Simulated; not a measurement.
# Gaps and forces of glassy Al2O3 (180 atoms) up the ladder of functionals

What does exact exchange change in glassy Al2O3 (180 atoms)?

Program: an electronic-structure code. Level of theory: Kohn-Sham DFT, PBE, PAW (set soft_2), plane waves. Results are calculated unless marked as measured.

**Experiments to compare with.** The mean number of oxygen atoms around aluminium in anodized alumina glass was determined from the peak areas of a solid-state aluminium NMR spectrum (“Structure of alumina glass”, 2022, PMC8752723): number of O about Al 4.73.

Most raw output is cut from this account.

**1. Starting point**

The cell holds 180 atoms: 72 Al and 108 O. Its edges and angles: a = 12.596 Å, b = 12.596 Å, c = 12.596 Å, α = 90.0°, β = 90.0°, γ = 90.0°. 180 atoms (72 Al, 108 O) placed at random at 3.05 g/cm³, melted at 4500 K for 20 ps at fixed volume with the Morse and Coulomb pair potential with partial charges (Pedone, Malavasi, Menziani, Cormack and Segre, J. Phys. Chem. B 110, 11780 (2006)). Quenched from 4500 K to 300 K at 20 K/ps and fixed volume, held 5 ps. The starting density is a measured one.

Before any run, some limits are plain. The quench rate of 20 K/ps is orders of magnitude faster than experiment, which tends to freeze in extra defects. The network of bonds at the start is that of the classical potential that made the cell, and needn't be the one that DFT or experiment would give. Only the Γ point is sampled, in a cell whose shortest periodic width is 13 Å.

**2. Plane-wave single point**

The first run fixes the reference, at a cutoff of 420 eV.

Input file input.yaml:

```yaml
crystal:
  lattice:
    - [12.5958, 0.0, 0.0]
    - [0.0, 12.5958, 0.0]
    - [0.0, 0.0, 12.5958]
  atoms:
    - { symbol: Al, position: [0.09844, 0.35257, 0.8387] }
    - { symbol: Al, position: [0.63482, 0.66544, 0.25388] }
    - { symbol: Al, position: [0.86758, 0.36187, 0.7569] }
    - { symbol: Al, position: [0.92127, 0.41456, 0.98736] }
    - { symbol: Al, position: [0.47199, 0.66721, 0.40301] }
    - { symbol: Al, position: [0.22901, 0.5698, 0.77552] }
    - { symbol: Al, position: [0.94924, 0.81588, 0.67912] }
    - { symbol: Al, position: [0.31596, 0.52431, 0.01444] }
    - { symbol: Al, position: [0.53604, 0.65996, 0.96498] }
    - { symbol: Al, position: [0.82184, 0.52958, 0.31438] }
    - { symbol: Al, position: [0.21902, 0.123, 0.81561] }
    - { symbol: Al, position: [0.31332, 0.93582, 0.12234] }
    - { symbol: Al, position: [0.99822, 0.14109, 0.72606] }
    - { symbol: Al, position: [0.1506, 0.92797, 0.95966] }
    - { symbol: Al, position: [0.43311, 0.25217, 0.78411] }
    - { symbol: Al, position: [0.09677, 0.42427, 0.51597] }
    - { symbol: Al, position: [0.44478, 0.07908, 0.53462] }
    - { symbol: Al, position: [0.5131, 0.41166, 0.97793] }
    - { symbol: Al, position: [0.80821, 0.58622, 0.67625] }
    - { symbol: Al, position: [0.92797, 0.06018, 0.47744] }
    - { symbol: Al, position: [0.69168, 0.52859, 0.85164] }
    - { symbol: Al, position: [0.10083, 0.62934, 0.43104] }
    - { symbol: Al, position: [0.6795, 0.186, 0.77958] }
    - { symbol: Al, position: [0.79049, 0.16323, 0.5982] }
    - { symbol: Al, position: [0.58165, 0.85669, 0.10955] }
    - { symbol: Al, position: [0.60167, 0.39572, 0.67707] }
    - { symbol: Al, position: [0.18034, 0.76117, 0.63149] }
    - { symbol: Al, position: [0.91103, 0.93986, 0.89069] }
    - { symbol: Al, position: [0.89529, 0.74541, 0.35128] }
    - { symbol: Al, position: [0.42914, 0.16404, 0.18941] }
    - { symbol: Al, position: [0.89799, 0.29668, 0.4032] }
    - { symbol: Al, position: [0.62329, 0.10449, 0.01572] }
    [... 142 atom lines left out ...]
    - { symbol: O, position: [0.20658, 0.89103, 0.39632] }
    - { symbol: O, position: [0.8942, 0.71165, 0.21624] }
    - { symbol: O, position: [0.4678, 0.84475, 0.19663] }
    - { symbol: O, position: [0.98504, 0.09097, 0.15403] }
    - { symbol: O, position: [0.00287, 0.9348, 0.99709] }
    - { symbol: O, position: [0.06912, 0.8403, 0.60198] }
kpoints:
  mp_grid: { grid: [1, 1, 1] }
hamiltonian:
  xc: pbe
scf:
  occupations: { method: fixed }
output:
  forces: true
  stress: true
  populations: true
  dos:
    method: { smearing: { sigma: 0.08 } }
    de: 0.1
    projected: { site_lists: { Al: [Al], O: [O] } }
  eigenvalues: true
  write_density: true
  write_potential: true
  volumetric_format: npy
```

On the command line:

```console
$ dft run input.yaml --threads 4 --pin off --max-ram 8192MiB --backend cpu --events-out ev --progress --plain --runs-dir out
```

Elapsed: 53 s, on 4 threads of Arm Neoverse V2, shared host; peak memory 3.1 GiB; 3.5 min of CPU time.

Read from the output:

```yaml
free_energy: -100217.5130 eV
free_energy_per_atom: -556.7640 eV/atom
scf_cycles: 9
pressure: 4.442 GPa
r_m_s_force_component: 0.9606 eV/Å
longest_force: 3.779 eV/Å
fermi_energy: 5.611 eV
spacing_of_highest_filled_and_lowest_empty_level: 2.901 eV
spilling_of_the_projection: 0.008376
```

The r.m.s. force component of 0.96 eV/Å and the pressure of 4.4 GPa set the scale for the differences below.

**3. Functional HSE06**

HSE06 mixes in a quarter of exact exchange at short range, which counters self-interaction, at a higher cost.

This step: Kohn-Sham DFT, HSE06, PAW (set soft_2), plane waves.

input.yaml: that of step 2 with these lines changed.

```diff
@@ -10,3 +10,3 @@
 hamiltonian:
-  xc: pbe
+  xc: hse06
 scf:
@@ -22,4 +22 @@
   eigenvalues: true
-  write_density: true
-  write_potential: true
-  volumetric_format: npy
```

It took 17 min on 4 threads; peak memory 6.1 GiB; 65 min of CPU time.

The program notes that the band table was not solved further than the SCF left it, it cut back its work space to fit the memory limit, the exchange threshold is loose for the stress and the SCF threshold is loose for the stress. Further notices: exchange renewal ram declined; product built on unsolved table.

Forces differ from the reference by 97 meV/Å r.m.s., 10 % of their size; the pressure by -5.6 GPa and the gap by +1.6 eV. It took 17 min and 27 cycles; the reference's time can't be set against it, since the two runs asked for unlike analyses.

The run gave:

```yaml
free_energy: -100237.4693 eV
free_energy_per_atom: -556.8748 eV/atom
scf_cycles: 27
pressure: -1.195 GPa
r_m_s_force_component: 0.9572 eV/Å
longest_force: 3.743 eV/Å
fermi_energy: 4.392 eV
spacing_of_highest_filled_and_lowest_empty_level: 4.548 eV
spilling_of_the_projection: 0.0088
```

Length of the force by element and coordination:

```tsv
element	coordination	atoms	mean length of the force (eV/Å)	spread	least	most
Al	all	72	1.66	0.695	0.294	3.62
Al	4	54	1.69	0.702	0.294	3.62
Al	5	16	1.64	0.683	0.419	2.71
Al	6	2	1.25	0.343	0.904	1.59
O	all	108	1.37	0.730	0.262	3.74
O	2	18	1.36	0.778	0.477	3.49
O	3	88	1.36	0.722	0.262	3.74
O	4	2	1.95	0.207	1.74	2.16
```

Löwdin charges by element and coordination (they lack the spilled electrons, 0.042 e an atom on average):

```tsv
element	coordination	atoms	mean charge (e)	spread	least	most
Al	all	72	1.41	0.0273	1.33	1.46
Al	4	54	1.42	0.0195	1.38	1.46
Al	5	16	1.40	0.0249	1.34	1.44
Al	6	2	1.33	0.0057	1.33	1.34
O	all	108	-0.873	0.021	-0.926	-0.826
O	2	18	-0.905	0.0174	-0.926	-0.860
O	3	88	-0.867	0.0137	-0.904	-0.831
O	4	2	-0.832	0.0059	-0.838	-0.826
```

States in the cell by windows of 1 eV, zero at the Fermi level; the larger projections on atomic orbitals stand beside the total:

```tsv
from (eV)	to (eV)	total	O p	Al p
-10	-9	0.0	0.0	0.0
-9	-8	0.5	0.4	0.0
-8	-7	46.9	35.9	3.2
-7	-6	67.6	52.5	6.6
-6	-5	82.0	66.0	10.5
-5	-4	101.7	86.6	10.6
-4	-3	111.9	100.6	7.7
-3	-2	113.8	106.8	4.1
-2	-1	84.4	80.3	2.2
-1	0	37.6	36.0	0.9
0	1	1.4	1.3	0.0
1	4	0.0	0.0	0.0
4	5	2.0	0.0	0.1
```

The curve was stored every 0.10 eV, coarse against its broadening of 0.08 eV, so these counts are rough.

With fixed occupations the program's Fermi level is the highest filled level; weight inside the gap is the broadening of levels at its edges.

Between -22 and -10 eV lie 216 more states.

The levels nearest the highest filled one (over half full), pooled over k-points and spins:

```tsv
level less the highest filled one (eV)	occupation
-0.485	2
-0.467	2
-0.414	2
-0.394	2
-0.235	2
0	2
4.55	0
5.82	0
6.11	0
6.22	0
6.25	0
6.46	0
```

**4. Functional r2SCAN (500 eV)**

The meta-GGA r2SCAN uses the kinetic energy density as well as the density and its gradient. Besides, the cutoff goes from 420 to 500 eV.

This step: Kohn-Sham DFT, r2SCAN, PAW (set soft_2), plane waves.

input.yaml: that of step 3 with these lines changed.

```diff
@@ -10,3 +10,3 @@
 hamiltonian:
-  xc: hse06
+  xc: r2scan
 scf:
```

Elapsed: 2 min, on 4 threads; peak memory 6 GiB; 7.9 min of CPU time.

Forces differ from the reference by 74 meV/Å r.m.s., 7.7 % of their size; the pressure by -5.3 GPa and the gap by +0.63 eV. It took 2 min and 9 cycles; the reference's time can't be set against it, since the two runs asked for unlike analyses.

**5. Functional LDA**

LDA has no gradient correction and tends to overbind.

This step: Kohn-Sham DFT, LDA, PAW (set soft_2), plane waves.

input.yaml: that of step 4 with these lines changed.

```diff
@@ -10,3 +10,3 @@
 hamiltonian:
-  xc: r2scan
+  xc: lda
 scf:
```

It took 51 s on 4 threads; peak memory 2.9 GiB; 3.3 min of CPU time.

Forces differ from the reference by 103 meV/Å r.m.s., 11 % of their size; the pressure by -8.7 GPa and the gap by -0.11 eV.

**6. Functional PBEsol**

PBEsol restores the gradient expansion of exchange for slowly varying densities and usually gives shorter bonds in solids than PBE.

This step: Kohn-Sham DFT, PBEsol, PAW (set soft_2), plane waves.

input.yaml: that of step 5 with these lines changed.

```diff
@@ -10,3 +10,3 @@
 hamiltonian:
-  xc: lda
+  xc: pbesol
 scf:
```

Run time: 52 s. Hardware: 4 threads; peak memory 3.1 GiB.

Forces differ from the reference by 32 meV/Å r.m.s., 3.3 % of their size; the pressure by -3.7 GPa and the gap by -0.095 eV.

**7. A run with a doubtful setting**

A doubtful change is made on purpose, to see how the program answers.

This step: Kohn-Sham DFT, PBE, PAW (set soft_2), plane waves.

input.yaml, the sections that differ from step 6:

```yaml
hamiltonian:
  xc: pbe
scf:
  occupations: { method: fermi_dirac, width: 0.3 }
  n_extra_bands: 0
  max_iter: 80
output:
  forces: true
# crystal, kpoints: as in step 6
```

Run time: 0.04 s. Hardware: 4 threads; peak memory 0.066 GiB.

The run ended with an error.

The program's message: “Error: inconsistent input (scf.n_extra_bands, scf.occupations.method): n_bands = 432 leaves no empty band above the 432 bands per channel that the deck's 864 electrons occupy, and the occupations sear …”

The fault in the input: too few bands (scf.n_extra_bands = 0, scf.occupations.method = "fermi_dirac" and scf.occupations.width = 0.3). The fix is to take out scf.n_extra_bands.

**8. With basis.ecutrho_ratio = 9 and basis.ecutwfc = "550 eV"**

Changed here: basis.ecutrho_ratio = 9 and basis.ecutwfc = "550 eV".

input.yaml, the sections that differ from step 7:

```yaml
kpoints:
  mp_grid: { grid: [1, 1, 1], shift: [0.0, 0.0, 0.0] }
scf:
  occupations: { method: fixed }
output:
  forces: true
  stress: true
  populations: true
  dos:
    method: { smearing: { sigma: 0.08 } }
    de: 0.1
    projected: { site_lists: { Al: [Al], O: [O] } }
  eigenvalues: true
basis:
  ecutrho_ratio: 9
  ecutwfc: "550 eV"
# crystal, hamiltonian: as in step 7
```

Wall time 1.8 min (4 threads); peak memory 5.9 GiB.

Forces differ from the reference by 0.64 meV/Å r.m.s., 0.067 % of their size; the energy by -3.2 meV/atom. It took 1.8 min and 9 cycles; the reference's time can't be set against it, since the two runs asked for unlike analyses.

**9. Cost against change**

Each row is set against the plane-wave reference (Kohn-Sham DFT, PBE, PAW (set soft_2), plane waves; r.m.s. force component 0.961 eV/Å). Energies are set beside the reference only for runs with its functional, potentials and electron count. Times are for 4 threads of Arm Neoverse V2, shared host. The reference's time includes grids, which some other runs skip.

```tsv
run	Δ force, r.m.s. (meV/Å)	share of r.m.s. force (%)	Δ energy (meV/atom)	Δ pressure (GPa)	Δ gap (eV)	cycles	time	host memory (GiB)
reference	-	-	-	-	-	9	53 s	3.1
functional HSE06	97.0	10.1	-	-5.64	1.65	27	17 min	6.1
functional r2SCAN (500 eV)	74.1	7.72	-	-5.32	0.626	9	2 min	6.0
functional LDA	103	10.7	-	-8.75	-0.110	10	51 s	2.9
functional PBEsol	31.7	3.30	-	-3.69	-0.095	10	52 s	3.1
basis.ecutrho_ratio = 9 and basis.ecutwfc = "550 eV"	0.64	0.0666	-3.22	0.0072	8.0e-4	9	1.8 min	5.9
```

**10. The reference in detail**

With the settings judged, the reference run is read for its physics.

Neighbours are counted within 2.33 Å (O-Al).

Length of the force by element and coordination:

```tsv
element	coordination	atoms	mean length of the force (eV/Å)	spread	least	most
Al	all	72	1.65	0.688	0.135	3.63
Al	4	54	1.66	0.700	0.135	3.63
Al	5	16	1.63	0.671	0.478	2.74
Al	6	2	1.33	0.326	1.00	1.65
O	all	108	1.39	0.748	0.226	3.78
O	2	18	1.43	0.790	0.477	3.56
O	3	88	1.37	0.742	0.226	3.78
O	4	2	1.84	0.411	1.43	2.25
```

Löwdin charges by element and coordination (they lack the spilled electrons, 0.040 e an atom on average):

```tsv
element	coordination	atoms	mean charge (e)	spread	least	most
Al	all	72	1.36	0.027	1.27	1.41
Al	4	54	1.37	0.0194	1.32	1.41
Al	5	16	1.34	0.0242	1.29	1.38
Al	6	2	1.28	0.0074	1.27	1.29
O	all	108	-0.841	0.0206	-0.892	-0.792
O	2	18	-0.869	0.018	-0.892	-0.825
O	3	88	-0.836	0.015	-0.874	-0.796
O	4	2	-0.799	0.0061	-0.805	-0.792
```

Density of states as counts of states in windows of 1 eV (from the Fermi level), total and the larger projections:

```tsv
from (eV)	to (eV)	total	O p	Al p	Al s
-10	-8	0.0	0.0	0.0	0.0
-8	-7	27.3	20.5	1.8	4.4
-7	-6	67.1	51.0	5.7	8.7
-6	-5	84.1	66.2	11.0	4.5
-5	-4	103.2	86.2	11.9	2.5
-4	-3	117.4	104.2	9.2	1.3
-3	-2	119.5	111.5	4.8	0.6
-2	-1	89.5	84.9	2.6	0.3
-1	0	39.2	37.4	1.0	0.1
0	1	0.8	0.7	0.0	0.0
1	2	0.0	0.0	0.0	0.0
2	3	2.0	0.0	0.1	1.2
3	4	0.1	0.0	0.0	0.0
4	5	12.0	1.8	3.9	3.3
```

The curve was stored every 0.100 eV, coarse against its broadening of 0.08 eV, so these counts are rough.

With fixed occupations the program's Fermi level is the highest filled level; weight inside the gap is the broadening of levels at its edges.

Between -20 and -10 eV lie 216 more states.

The levels nearest the highest filled one (over half full), pooled over k-points and spins:

```tsv
level less the highest filled one (eV)	occupation
-0.449	2
-0.439	2
-0.380	2
-0.368	2
-0.248	2
0	2
2.90	0
4.16	0
4.42	0
4.52	0
4.54	0
4.74	0
```

Valence density in the ac plane at fractional y = 0.132, with atoms of Al and O within 0.2 Å of it. It is the smooth field of the valence electrons, not physical close to the nuclei.

Ten steps, logarithmic in the rise over the least value, from '0' (0.0 e/Å³) to '9' (6.3 e/Å³), each cell a mean:
```
00000000001111000011223454310000000
00000111111122210011223565420000000
00001122222466532101123454310000111
21001221124689852100111232100001233
32112221123688752100011122110012344
22345653212344421000112333211012333
12468985311111110000113455421112221
22468975212222110000012455432224553
32235543234676421000001234322357986
31112222236898632111100112211368996
21012343335787532234321111233346764
11124787532344322468863112333323332
32135999631111113589974211222222344
53235787521111112357764211111113577
64223443211011101134432121110013678
43223443211011111233211233210002455
11235786421111123565422233221000112
11136897421112235677532222210000011
32224665321112124565321112221001234
75322332222232112332211135553112467
75322111245654212233211358985312467
43222212357874212344432358985211245
11111111245653211234322345553100111
00000000112321000122211233221000000
```
Columns run along a (12.6 Å), rows up along c (12.6 Å). Atoms in or near the plane, at fractional coordinates: Al at (0.22, 0.82), Al at (0.00, 0.73), Al at (0.19, 0.14), Al at (0.62, 0.35), O at (0.14, 0.70), O at (0.75, 0.12), O at (0.18, 0.47), O at (0.56, 0.48), O at (0.93, 0.61), O at (0.37, 0.83).

(Continued in part 2 of 2.)

[Logs are printed without paths, hosts, clocks, repeated set-up lines and the standing remarks that a program may print on its own settings, such as how far it seeks lower states.]

[Hosts, paths, dates, database ids (printed as entryN), source tags and the programs' standing remarks are cut or masked in the printed files.]
